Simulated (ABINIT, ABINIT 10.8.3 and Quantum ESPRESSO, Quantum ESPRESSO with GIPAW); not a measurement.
## Li2O in space group Fm-3m: GIPAW and the converse approach side by side

How well do two plane-wave methods agree on the shieldings of Li2O in space group Fm-3m?

Method: DFT, plane-wave PAW; levels as the steps name them, in ABINIT 10.8.3 and Quantum ESPRESSO with GIPAW.

## 1. Set-up

It takes space group Fm-3m (No. 225, cubic). Conventional cell: a = 4.610 Å, b = 4.610 Å, c = 4.610 Å, α = 90.00°, β = 90.00°, γ = 90.00°. Nearest to O lie 8 Li at 2.00 Å. Nearest to Li lie 4 O at 2.00 Å. Farther neighbours and most contacts between anions are not listed.

Structure file:

```cif
data_structure
_symmetry_space_group_name_H-M 'Fm-3m'
_symmetry_Int_Tables_number 225
_cell_length_a 4.6100
_cell_length_b 4.6100
_cell_length_c 4.6100
_cell_angle_alpha 90.000
_cell_angle_beta 90.000
_cell_angle_gamma 90.000
_cell_volume 97.97
loop_
_atom_site_label
_atom_site_type_symbol
_atom_site_symmetry_multiplicity
_atom_site_Wyckoff_symbol
_atom_site_fract_x
_atom_site_fract_y
_atom_site_fract_z
_atom_site_occupancy
O1 O 4 a 0.00000 0.00000 0.00000 1
Li1 Li 8 c 0.25000 0.25000 0.75000 1
```

## 2. GIPAW: ground state

The first road is linear response to a uniform field, which keeps the symmetry and yields every site at once.

A patched development version of Quantum ESPRESSO; PAW files made with ld1.x from the pslibrary 1.0.0 recipes.

The input, scf.in:

```
&control
  calculation = 'scf'
  prefix = 'x'
  outdir = './tmp/'
  pseudo_dir = './'
/
&system
  ibrav = 0
  nat = 3
  ntyp = 2
  ecutwfc = 55
  ecutrho = 330
  nbnd = 8
/
&electrons
  conv_thr = 1.0d-10
  mixing_beta = 0.7
  electron_maxstep = 100
/
ATOMIC_SPECIES
  O 15.999 O.pbe-n-kjpaw_psl.1.0.0-gipaw.UPF
  Li 6.940 Li.pbe-sl-kjpaw_psl.1.0.0-gipaw.UPF
CELL_PARAMETERS angstrom
  0.00000000 2.30500000 2.30500000
  2.30500000 0.00000000 2.30500000
  2.30500000 2.30500000 0.00000000
ATOMIC_POSITIONS crystal
  O 0.00000000 0.00000000 0.00000000
  Li 0.75000000 0.75000000 0.75000000
  Li 0.25000000 0.25000000 0.25000000
K_POINTS automatic
  10 10 10 0 0 0
```

On the command line:

```
$ mpirun -np 4 pw.x -nk 4 -in scf.in > scf.out
```

Numbers of over 12 decimals in the logs are rounded to 6 here.

The program printed:

```text
using ibrav=0 with symmetry is DISCOURAGED, use correct ibrav instead

     bravais-lattice index     =            0
     lattice parameter (alat)  =       6.1601  a.u.
     unit-cell volume          =     165.2873 (a.u.)^3
     number of atoms/cell      =            3
     number of atomic types    =            2
     number of electrons       =        12.00
     number of Kohn-Sham states=            8
     kinetic-energy cutoff     =      55.0000  Ry
     charge density cutoff     =     330.0000  Ry
     scf convergence threshold =      1.0E-10
     mixing beta               =       0.7000
     number of iterations used =            8  plain     mixing
     Exchange-correlation= SLA-PW-PBX-PBC
                           (   1   4   3   4   0   0   0)
[...]
O                 6.00    15.99900     O ( 1.00)
     Li                3.00     6.94000     Li( 1.00)

     48 Sym. Ops., with inversion, found
[...]
number of k points=    47
[...]
Dense  grid:    16625 G-vectors     FFT dimensions: (  36,  36,  36)

     Smooth grid:     9185 G-vectors     FFT dimensions: (  30,  30,  30)

     Check: negative core charge=   -0.000004

     Initial potential from superposition of free atoms

     starting charge      11.9908, renormalised to      12.0000
     Starting wfcs are   14 randomized atomic wfcs

     Self-consistent Calculation

     iteration #  1     ecut=    55.00 Ry     beta= 0.70
     Davidson diagonalization with overlap
     ethr =  1.00E-02,  avg # of iterations =  2.6

     total energy              =     -71.73271977 Ry
     estimated scf accuracy    <       0.51448169 Ry

     iteration #  2     ecut=    55.00 Ry     beta= 0.70
     Davidson diagonalization with overlap
     ethr =  4.29E-03,  avg # of iterations =  4.0

     total energy              =     -71.87746391 Ry
     estimated scf accuracy    <       0.76180874 Ry

     iteration #  3     ecut=    55.00 Ry     beta= 0.70
     Davidson diagonalization with overlap
     ethr =  4.29E-03,  avg # of iterations =  1.7

     total energy              =     -71.93163419 Ry
     estimated scf accuracy    <       0.05536630 Ry

[...]
total energy              =     -72.01659199 Ry
[...]
iteration # 29     ecut=    55.00 Ry     beta= 0.70
     Davidson diagonalization with overlap
     ethr =  1.11E-10,  avg # of iterations =  2.7

     total energy              =     -72.01659199 Ry
     estimated scf accuracy    <          1.4E-09 Ry

     iteration # 30     ecut=    55.00 Ry     beta= 0.70
     Davidson diagonalization with overlap
     ethr =  1.18E-11,  avg # of iterations =  5.4

     The highest empty levels of an scf can be off by 1 eV or more

     End of self-consistent calculation
     [one-electron energies left out]

     highest occupied, lowest unoccupied level (ev):     2.7895    7.7901

!    total energy              =     -72.01659199 Ry
     total all-electron energy =      -180.863498 Ry
     estimated scf accuracy    <          1.5E-11 Ry

     The total energy is the sum of the following terms:
     one-electron contribution =     -26.43213615 Ry
     hartree contribution      =      16.09873617 Ry
     xc contribution           =     -14.97798624 Ry
     ewald contribution        =     -37.29920307 Ry
     one-center paw contrib.   =      -9.40600270 Ry

     convergence has been achieved in  30 iterations
[...]
JOB DONE.
```

Wall time 7.5 s (4 MPI ranks of Arm Neoverse V2, shared host); peak memory 0.25 GiB; 30 s of CPU time.

## 3. GIPAW: response

The input, nmr.in:

```
&inputgipaw
  job = 'nmr'
  prefix = 'x'
  tmp_dir = './tmp/'
  restart_mode = 'from_scratch'
  verbosity = 'low'
  q_gipaw = 0.01
  spline_ps = .true.
  conv_threshold = 1.0d-14
  use_nmr_macroscopic_shape = .false.
  pawproj(1) = .true.
  pawproj(2) = .true.
/
```

On the command line:

```
$ mpirun -np 4 gipaw.x -in nmr.in > nmr.out
```

The program printed:

```text
[banner, memory and clock lines left out]
[a note of our patched build left out]

     Parallelizing q-star over 1 images

     IMPORTANT: XC functional enforced from input :
     Exchange-correlation= PBE
                           (   1   4   3   4   0   0   0)
     Any further DFT definition will be discarded
     Please, verify this is what you really want

     Check: negative core charge=   -0.000004
[...]
alpha_pv=     85.8879 eV

     spline_ps is .false., expect some extrapolation errors

     q-space interpolation up to    66.00 Rydberg

     GIPAW job: nmr
     NMR macroscopic correction: no
[...]
Computing the magnetic susceptibility     isolve=0    ethr=  0.1000E-13
     Starting from scratch
     k-point #    1 of    47      pool #  1    cpu time:       0.3
[...]
c_bands:  1 eigenvalues not converged
     c_bands:  1 eigenvalues not converged
     c_bands:  1 eigenvalues not converged
[...]
c_bands:  1 eigenvalues not converged
     c_bands:  1 eigenvalues not converged
[...]
c_bands:  1 eigenvalues not converged
     c_bands:  1 eigenvalues not converged
     c_bands:  1 eigenvalues not converged
[...]
c_bands:  1 eigenvalues not converged
     c_bands:  1 eigenvalues not converged
     c_bands:  1 eigenvalues not converged
     c_bands:  1 eigenvalues not converged
[...]
c_bands:  1 eigenvalues not converged
     c_bands:  1 eigenvalues not converged
     c_bands:  1 eigenvalues not converged
     c_bands:  1 eigenvalues not converged
[...]
End of magnetic susceptibility calculation

     f-sum rule (1st term):
            -9.3348         -0.0000         -0.0000
            -0.0000         -9.3348         -0.0000
            -0.0000         -0.0000         -9.3348

     f-sum rule (2nd term):
            -0.0896         -0.0000         -0.0000
            -0.0000         -0.0896         -0.0000
            -0.0000         -0.0000         -0.0896

     f-sum rule (should be    -9.4241):
            -9.4244         -0.0000         -0.0000
            -0.0000         -9.4244         -0.0000
            -0.0000         -0.0000         -9.4244

[... susceptibilities left out ...]
     Contributions to the NMR chemical shifts: -------------------------------

     Macroscopic shape contribution in ppm:                    0.00
             0.0000          0.0000          0.0000
             0.0000          0.0000          0.0000
             0.0000          0.0000          0.0000

     Core contribution in ppm:

     Atom  1  O   pos: (  0.000000  0.000000  0.000000)  core sigma:         271.07
     Atom  2  Li  pos: (  1.060660  1.060660  1.060660)  core sigma:           0.00
     Atom  3  Li  pos: (  0.353553  0.353553  0.353553)  core sigma:           0.00

     Bare contribution in ppm:

     Atom  1  O   pos: (  0.000000  0.000000  0.000000)  bare sigma:          56.34
[...]
Atom  2  Li  pos: (  1.060660  1.060660  1.060660)  bare sigma:          11.74
[...]
Atom  3  Li  pos: (  0.353553  0.353553  0.353553)  bare sigma:          11.74
[...]
Diamagnetic contribution in ppm:

     Atom  1  O   pos: (  0.000000  0.000000  0.000000)  dia sigma:          17.46
[...]
Atom  2  Li  pos: (  1.060660  1.060660  1.060660)  dia sigma:          69.09
[...]
Atom  3  Li  pos: (  0.353553  0.353553  0.353553)  dia sigma:          69.09
[...]
Paramagnetic contribution in ppm:

     Atom  1  O   pos: (  0.000000  0.000000  0.000000)  para sigma:          73.09
[...]
Atom  2  Li  pos: (  1.060660  1.060660  1.060660)  para sigma:          -2.88
[...]
Atom  3  Li  pos: (  0.353553  0.353553  0.353553)  para sigma:          -2.88
[...]
Paramagnetic US occ-occ contribution in ppm:

     Atom  1  O   pos: (  0.000000  0.000000  0.000000)  para_oo sigma:          -0.47
[...]
Atom  2  Li  pos: (  1.060660  1.060660  1.060660)  para_oo sigma:          -0.01
[...]
Atom  3  Li  pos: (  0.353553  0.353553  0.353553)  para_oo sigma:          -0.01
[...]
Paramagnetic US L_R Q_R contribution in ppm:

     Atom  1  O   pos: (  0.000000  0.000000  0.000000)  para_lq sigma:        -212.91
[...]
Atom  2  Li  pos: (  1.060660  1.060660  1.060660)  para_lq sigma:          -0.35
[...]
Atom  3  Li  pos: (  0.353553  0.353553  0.353553)  para_lq sigma:          -0.35
[...]
Total NMR chemical shifts in ppm: ---------------------------------------
     (adopting the Simpson convention for anisotropy and asymmetry)-----------

     Atom  1  O   pos: (  0.000000  0.000000  0.000000)  Total sigma:         204.59
[...]
O       1    anisotropy:      0.00    eta:    0.0000
[...]
Atom  2  Li  pos: (  1.060660  1.060660  1.060660)  Total sigma:          77.58
[...]
Li      2    anisotropy:     -0.00    eta:    0.0000
[...]
Atom  3  Li  pos: (  0.353553  0.353553  0.353553)  Total sigma:          77.58
[...]
```

The job ended after 61 s (4 MPI ranks; peak memory 0.19 GiB).

(Part 1 of 2 ends here.)

[Banner, clock, file and dataset-listing lines were taken out of the logs.]

[Logs are printed without paths, hosts, clocks, repeated set-up lines and the standing remarks that a program may print on its own settings, such as how far it seeks lower states.]

[Hosts, paths, dates, database ids (printed as entryN), source tags and the programs' standing remarks are cut or masked in the printed files.]

[This study's Quantum ESPRESSO runs used a patched development version (8.0dev).]
